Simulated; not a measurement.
## Optical spectrum of GeI2 (model structure), level by level

How far do the settings move the optical read-outs of GeI2 (model structure)? The cell was made here by substitution or stacking, whether or not such a phase is known.

Method: DFT, PBE, plane-wave PAW, default files, scalar-relativistic, independent-particle optical response without local fields.

## (1) Starting point

The cell holds 3 atoms: 2 I and 1 Ge. Cell: a = 4.306 Å, b = 4.306 Å, c = 30.816 Å, α = 90.0°, β = 90.0°, γ = 120.0°. All Pb replaced by Ge in a single layer of PbI2. Vacuum lies along c. The height across the vacuum is the one that the program set for its solve, not the one typed.

## (2) Relaxation

The structure was built or cut out here, so it is relaxed before any spectrum is computed.

This step: DFT, PBE, plane-wave PAW, default files, scalar-relativistic, relaxation.

Contents of input.yaml:

```yaml
crystal:
  lattice:
    - [4.30550519, 0.0, 0.0]
    - [-2.15275259, 3.72867687, 0.0]
    - [0.0, 0.0, 19.712828]
  atoms:
    - { symbol: I, position: [0.33333333, 0.66666667, 0.41102439] }
    - { symbol: I, position: [0.66666667, 0.33333333, 0.58897561] }
    - { symbol: Ge, position: [0.0, 0.0, 0.5] }
  periodic: [true, true, false]
kpoints:
  mp_grid: { grid: [7, 7, 1] }
scf:
  occupations: { method: fermi_dirac, width: 0.05 }
hamiltonian:
  xc: pbe
  pseudopotentials: { kind: paw }
output:
  forces: true
  stress: true
relax:
  f_tol: 0.02
  max_steps: 50
  cell: {}
```

Started as:

```
dft run input.yaml --threads 4 --pin off --max-ram 8192MiB --backend cpu --events-out ev --progress --plain --runs-dir out
```

Numbers of over 12 decimals in the logs are rounded to 6 here.

The log of the run:

```text
[...]
F+E_penalty+E_count = -19321.83540233 eV   max|allowed force component| = 1.710e-2 eV/Å   (the final SCF, on the basis selected at the relaxed cell)
  cell:  # Å, volume = 494.7275 Å³
    - [4.305570, -2.8867948670736138e-9, 0]
    - [-2.152785, 3.728733, 0]
    - [0, 0, 30.815844]
  atoms:
    - { symbol: I, position: [0.333333, 0.666667, 0.263481] }
    - { symbol: I, position: [0.666667, 0.333333, 0.376217] }
    - { symbol: Ge, position: [0, 0, 0.319849] }
[key lines of the parts left out:]
SCF converged after 6 iterations
Free energy (F): -19321.835402 eV
Fermi energy:    -4.884053 eV
P = ½ c Tr σ = 0.0009 N/m
```

The job ended after 5.6 s (4 threads of Intel Xeon Platinum 8375C at 2.90GHz (Ice Lake), shared host; peak memory 0.9 GiB).

With the open boundary the program solves in a cell lengthened to 30.8 Å along the normal; volumes below are of that cell.

Step by step:

| step | energy less that of the first step (eV) | largest force component (eV/Å) | volume (Å³) |
| --- | --- | --- | --- |
| 1 | 0.0000 | 0.0505 | 494.71 |
| 2 | -0.0006 | 0.0171 | 494.73 |
| 3* | -0.0006 | 0.0171 | 494.73 |

Relaxation steps marked * repeat the geometry before them on a plane-wave basis chosen anew for their cell, so energy and pressure can jump there.

Forces are held to the 12 operations that the run works with; a distortion that breaks them can't arise in this run.

| cell as run | before | after | change |
| --- | --- | --- | --- |
| a (Å) | 4.306 | 4.306 | +0.0 % |
| b (Å) | 4.306 | 4.306 | +0.0 % |

The atoms that moved most (Å, along periodic axes as changes of fractional coordinates times the final cell, across vacuum about the mean position):

| atom | dx | dy | dz | length |
| --- | --- | --- | --- | --- |
| I1 | 0.000 | 0.000 | 0.017 | 0.017 |
| I2 | 0.000 | 0.000 | -0.017 | 0.017 |

The relaxed structure:

```xyz
3
Lattice="4.3056 0.0000 0.0000 -2.1528 3.7287 0.0000 0.0000 0.0000 30.8158" Properties=species:S:1:pos:R:3
I     0.0000    2.4858    8.1194
I     2.1528    1.2429   11.5934
Ge    0.0000    0.0000    9.8564
```

## (3) Spectrum

The spectrum is a sum over vertical transitions between filled and empty bands at the fixed density, so many empty bands are needed.

This step: DFT, PBE, plane-wave PAW, default files, scalar-relativistic, independent-particle optical response without local fields.

Contents of input.yaml:

```yaml
crystal:
  lattice:
    - [4.3055703597, -2.9e-09, 0.0]
    - [-2.1527851774, 3.7287333108, 0.0]
    - [0.0, 0.0, 18.47]
  atoms:
    - { symbol: I, position: [0.3333333333, 0.6666666667, 0.405954154] }
    - { symbol: I, position: [0.6666666667, 0.3333333333, 0.594045846] }
    - { symbol: Ge, position: [0.0, 0.0, 0.5] }
kpoints:
  mp_grid: { grid: [7, 7, 1] }
scf:
  occupations: { method: fixed }
hamiltonian:
  xc: pbe
  pseudopotentials: { kind: paw }
output:
  optics:
    e_range: [0, 15]
    de: 0.05
    sigma: 0.1
    nscf_kmesh: { grid: [15, 15, 1] }
    bands: { spectra_wanted_up_to: 15 }
```

The log of the run:

```text
[...]
Crystal: 3 atoms, lattice volume = 296.523 Å³
Basis set: ecut = 420 eV, 5767 PW (Γ)
Bands: 29, of which v1, the nominal top of the filled ones, is band 24 counted from 1 (23 counted from 0)
[...]
k-points: 8 of 49
[...]
SCF 1 converged in 10 iterations: F = -19321.835450 eV  dr2 = 1.11e-12
[...]
SCF converged after 10 iterations
Free energy (F): -19321.835450 eV
[...]
Fermi energy:    -1.863688 eV
[...]
(head of the table of spectra)
# eps_inf(xx yy zz) = 3.963149 3.963149 3.329287
# eps_inf_bands = all
# eps_inf_summed_bands(xx yy zz) = 3.937628 3.937628 3.303536
# eps_inf_completed(xx yy zz) = 3.963149 3.963149 3.329287
# k_sum = mesh_cells
# eps2_relative_error = 0.0008
# eps_inf_relative_error = 0.0038
# f_sum_n_eff(xx yy zz) = 22.467492 22.467492 22.429340 of n_electrons = 48.000000
# f_sum_n_eff_momentum_only(xx yy zz) = 16.859419 16.859419 16.849940
# n_bands = 82
# n_bands_set_by = photon_energy
# valid_up_to_ev = 20.200450
# evaluated_top_ev = 66.750000
# all_electron_strengths = true
# band_completion = completed
# lanczos_steps = 7
# wanted_up_to_ev = 15.000000
# change_inside_cells = 0.0010 (estimated)
```

Elapsed: 27 s, on 4 threads; peak memory 1.4 GiB.

This step gave:

* static polarisability along x: 4.355 Å
* onset (0.5 % absorbance, or the direct gap if higher): 2.535 eV
* strongest absorbance peak: 3.884 eV
* peak absorbance: 22.74 %
* least direct gap on the mesh: 2.535 eV
* bands summed: 82
* spectra valid up to: 20.20 eV
* program's estimate of the k-sum error in Im epsilon: 0.08 %
* electrons in the f-sum: 22.47

The absorbance of the free sheet, E ∥ x or y has structure finer than the step of the table below, so its rows give means over 0.25 eV, whole bins alone (the curve runs from 0 to 15 eV). Peaks (eV: height): 3.900: 22.7, 5.050: 14.6, 6.150: 5.99, 7.650: 15.5.

Table of absorbance of the free sheet, E ∥ x or y by photon energy; means over each step:

| photon energy (eV) | absorbance of the free sheet, E ∥ x or y (%) |
| --- | --- |
| 2.00 | 0 |
| 2.25 | 0.0112 |
| 2.50 | 1.64 |
| 2.75 | 5.48 |
| 3.00 | 14.5 |
| 3.25 | 17.8 |
| 3.50 | 19.5 |
| 3.75 | 21.9 |
| 4.00 | 20.1 |
| 4.25 | 15.9 |
| 4.50 | 14.9 |
| 4.75 | 11.3 |
| 5.00 | 13.2 |
| 5.25 | 7.58 |
| 5.50 | 1.56 |
| 5.75 | 0.919 |
| 6.00 | 2.71 |
| 6.25 | 4.61 |
| 6.50 | 3.16 |
| 6.75 | 3.62 |
| 7.00 | 3.70 |
| 7.25 | 4.26 |
| 7.50 | 10.3 |
| 7.75 | 13.7 |
| 8.00 | 13.0 |
| 8.25 | 11.8 |
| 8.50 | 8.70 |
| 8.75 | 8.43 |
| 9.00 | 7.36 |
| 9.25 | 7.61 |
| 9.50 | 8.09 |
| 9.75 | 8.54 |
| 10.00 | 8.89 |
| 10.25 | 8.35 |
| 10.50 | 6.73 |
| 10.75 | 6.97 |
| 11.00 | 6.70 |
| 11.25 | 6.60 |
| 11.50 | 4.90 |
| 11.75 | 4.19 |
| 12.00 | 4.21 |
| 12.25 | 4.38 |
| 12.50 | 4.02 |
| 12.75 | 3.55 |
| 13.00 | 3.95 |
| 13.25 | 3.57 |
| 13.50 | 3.30 |
| 13.75 | 3.23 |
| 14.00 | 2.85 |
| 14.25 | 3.10 |
| 14.50 | 3.21 |
| 14.75 | 3.21 |

## (4) Functional PBEsol

The cell stays as it is, so only the potential changes with the functional.

This step: DFT, PBEsol, plane-wave PAW, default files, scalar-relativistic, independent-particle optical response without local fields.

input.yaml: that of step 3 with these lines changed.

```diff
@@ -14,3 +14,3 @@
 hamiltonian:
-  xc: pbe
+  xc: pbesol
   pseudopotentials: { kind: paw }
```

The log of the run:

```text
[...]
Crystal: 3 atoms, lattice volume = 296.523 Å³
Basis set: ecut = 420 eV, 5767 PW (Γ)
Bands: 29, of which v1, the nominal top of the filled ones, is band 24 counted from 1 (23 counted from 0)
[...]
k-points: 8 of 49
[...]
SCF 1 converged in 10 iterations: F = -19119.003957 eV  dr2 = 1.34e-12
[...]
SCF converged after 10 iterations
Free energy (F): -19119.003957 eV
[...]
Fermi energy:    -1.928617 eV
[...]
(head of the table of spectra)
# eps_inf(xx yy zz) = 4.030289 4.030289 3.351604
# eps_inf_bands = all
# eps_inf_summed_bands(xx yy zz) = 4.004262 4.004262 3.325443
# eps_inf_completed(xx yy zz) = 4.030289 4.030289 3.351604
# k_sum = mesh_cells
# eps2_relative_error = 0.0009
# eps_inf_relative_error = 0.0038
# f_sum_n_eff(xx yy zz) = 22.300129 22.300129 22.273602 of n_electrons = 48.000000
# f_sum_n_eff_momentum_only(xx yy zz) = 16.836567 16.836567 16.832576
# n_bands = 81
# n_bands_set_by = photon_energy
# valid_up_to_ev = 20.175150
# evaluated_top_ev = 66.350000
# all_electron_strengths = true
# band_completion = completed
# lanczos_steps = 7
# wanted_up_to_ev = 15.000000
# change_inside_cells = 0.0013 (estimated)
```

The job ended after 33 s (4 threads; peak memory 1.3 GiB; 2 min of CPU time).

Read-outs, printed or worked out from the files:

```
static polarisability along x                         : 4.454 Å
onset (0.5 % absorbance, or the direct gap if higher) : 2.488 eV
strongest absorbance peak                             : 3.823 eV
peak absorbance                                       : 23.19 %
least direct gap on the mesh                          : 2.488 eV
bands summed                                          : 81
spectra valid up to                                   : 20.18 eV
program's estimate of the k-sum error in Im epsilon   : 0.09 %
electrons in the f-sum                                : 22.30
```

The absorbance of the free sheet has structure finer than the step of the table below, so its rows give means over 0.5 eV, whole bins alone (the curve runs from 0 to 15 eV). Peaks (eV: height): base run 3.90: 22.7, 5.05: 14.6, 6.15: 5.99, 7.65: 15.5; functional PBEsol 3.80: 23.1, 5.05: 14.3, 6.10: 6.73, 7.55: 16.0.

The runs together. Absorbance of the free sheet against photon energy; means over each step:

| photon energy (eV) | base run (%) | functional PBEsol (%) |
| --- | --- | --- |
| 2.0 | 0 | 1.1e-4 |
| 2.5 | 1.80 | 2.13 |
| 3.0 | 13.4 | 14.4 |
| 3.5 | 19.7 | 20.0 |
| 4.0 | 19.6 | 19.2 |
| 4.5 | 14.3 | 14.1 |
| 5.0 | 11.8 | 11.5 |
| 5.5 | 2.26 | 2.07 |
| 6.0 | 3.00 | 3.77 |
| 6.5 | 3.44 | 3.26 |
| 7.0 | 3.68 | 3.71 |
| 7.5 | 10.0 | 11.5 |
| 8.0 | 12.8 | 12.4 |
| 8.5 | 9.24 | 8.72 |
| 9.0 | 7.58 | 7.38 |
| 9.5 | 8.08 | 8.13 |
| 10.0 | 8.85 | 8.31 |
| 10.5 | 7.03 | 6.80 |
| 11.0 | 6.90 | 6.77 |
| 11.5 | 5.04 | 4.85 |
| 12.0 | 4.19 | 4.12 |
| 12.5 | 4.01 | 3.94 |
| 13.0 | 3.80 | 3.69 |
| 13.5 | 3.32 | 3.22 |
| 14.0 | 2.98 | 2.92 |
| 14.5 | 3.19 | 3.18 |

The static polarisability goes from 4.36 to 4.45 Å, the least direct gap goes from 2.53 to 2.49 eV, the onset goes from 2.53 to 2.49 eV and the strongest peak goes from 3.88 to 3.82 eV, at 1.3 times the base run's time.

## (5) Uniaxial strain, x +4.0 %

Deforming the cell changes overlaps and with them gaps and oscillator strengths.

This step: DFT, PBE, plane-wave PAW, default files, scalar-relativistic, independent-particle optical response without local fields.

input.yaml: that of step 4 with these lines changed.

```diff
@@ -2,4 +2,4 @@
   lattice:
-    - [4.3055703597, -2.9e-09, 0.0]
-    - [-2.1527851774, 3.7287333108, 0.0]
+    - [4.4777931741, -2.9e-09, 0.0]
+    - [-2.2388965845, 3.7287333108, 0.0]
     - [0.0, 0.0, 18.47]
@@ -14,3 +14,3 @@
 hamiltonian:
-  xc: pbesol
+  xc: pbe
   pseudopotentials: { kind: paw }
@@ -21,3 +21,3 @@
     sigma: 0.1
-    nscf_kmesh: { grid: [15, 15, 1] }
+    nscf_kmesh: { grid: [14, 14, 1] }
     bands: { spectra_wanted_up_to: 15 }
```

The log of the run:

```text
[...]
Crystal: 3 atoms, lattice volume = 308.384 Å³
Basis set: ecut = 420 eV, 6051 PW (Γ)
Bands: 29, of which v1, the nominal top of the filled ones, is band 24 counted from 1 (23 counted from 0)
[...]
k-points: 16 of 49
[...]
SCF 1 converged in 10 iterations: F = -19321.809713 eV  dr2 = 7.18e-13
[...]
SCF converged after 10 iterations
Free energy (F): -19321.809713 eV
[...]
Fermi energy:    -2.092207 eV
[...]
(head of the table of spectra)
# eps_inf(xx yy zz) = 3.918034 3.850904 3.257316
# eps_inf_bands = all
# eps_inf_summed_bands(xx yy zz) = 3.893225 3.825951 3.232208
# eps_inf_completed(xx yy zz) = 3.918034 3.850904 3.257316
# k_sum = mesh_cells
# eps2_relative_error = 0.0009
# eps_inf_relative_error = 0.0038
# f_sum_n_eff(xx yy zz) = 22.313243 22.316438 22.277487 of n_electrons = 48.000000
# f_sum_n_eff_momentum_only(xx yy zz) = 16.868001 16.826230 16.817562
# n_bands = 83
# n_bands_set_by = photon_energy
# valid_up_to_ev = 20.088711
# evaluated_top_ev = 66.650000
# all_electron_strengths = true
# band_completion = completed
# lanczos_steps = 8
# wanted_up_to_ev = 15.000000
# change_inside_cells = 0.0023 (estimated)
```

Elapsed: 60 s, on 4 threads; peak memory 1.9 GiB; 3.9 min of CPU time.

This step gave:

```
static polarisability along x                         : 4.289 Å
onset (0.5 % absorbance, or the direct gap if higher) : 2.450 eV
strongest absorbance peak                             : 3.731 eV
peak absorbance                                       : 24.25 %
least direct gap on the mesh                          : 2.393 eV
bands summed                                          : 83
spectra valid up to                                   : 20.09 eV
electrons in the f-sum                                : 22.31
```

The atoms keep their fractional positions in the strained cell; they aren't relaxed.

The static polarisability goes from 4.36 to 4.29 Å, the least direct gap goes from 2.53 to 2.39 eV, the onset goes from 2.53 to 2.45 eV and the strongest peak goes from 3.88 to 3.73 eV, at 2.3 times the base run's time.

## (6) Runs side by side

Times are for 4 threads of Intel Xeon Platinum 8375C at 2.90GHz (Ice Lake), shared host. The runs compared:

| no. | run | static polarisability along x (Å) | least direct gap on the mesh (eV) | strongest absorbance peak (eV) | onset (0.5 % absorbance, or the direct gap if higher) (eV) | time | memory (GiB) |
| --- | --- | --- | --- | --- | --- | --- | --- |
| 1 | spectrum | 4.355 | 2.535 | 3.884 | 2.535 | 27 s | 1.4 |
| 2 | functional PBEsol | 4.454 | 2.488 | 3.823 | 2.488 | 33 s | 1.3 |
| 3 | uniaxial strain, x +4.0 % | 4.289 | 2.393 | 3.731 | 2.450 | 60 s | 1.9 |

## (7) What came out

| Item | Value |
| --- | --- |
| static polarisability along x | 4.36 Å |
| onset (0.5 % absorbance, or the direct gap if higher) | 2.53 eV |
| strongest absorbance peak | 3.88 eV |
| peak absorbance | 22.7 % |

**Reading.** The static polarisability moves most in “functional PBEsol” (+2 %) and “uniaxial strain, x +4.0 %” (-2 %). Lines 0.1 eV wide carry a tail of absorption under the direct gap, past the threshold already at 2.44 eV. Across the runs of step 6 the static polarisability along x runs from 4.29 Å (uniaxial strain, x +4.0 %) to 4.45 Å (functional PBEsol), while the wall time spans a factor of 2.3. Excitons and phonon-assisted transitions are missing, and so are local fields; PBE gaps are as a rule too small, which pulls the onset down and the polarisability up. In the base run ε includes the program's bounded estimate of what the bands above those summed add. Spin-orbit coupling is left out although heavy atoms are present. In the base run the cell is 18.5 Å high, and the in-plane polarisability is (ε − 1) times that height over 4π; a run in another cell uses its own height.

[Logs are printed without paths, hosts, clocks, repeated set-up lines and the standing remarks that a program may print on its own settings, such as how far it seeks lower states.]

[Hosts, paths, dates, database ids (printed as entryN), source tags and the programs' standing remarks are cut or masked in the printed files.]
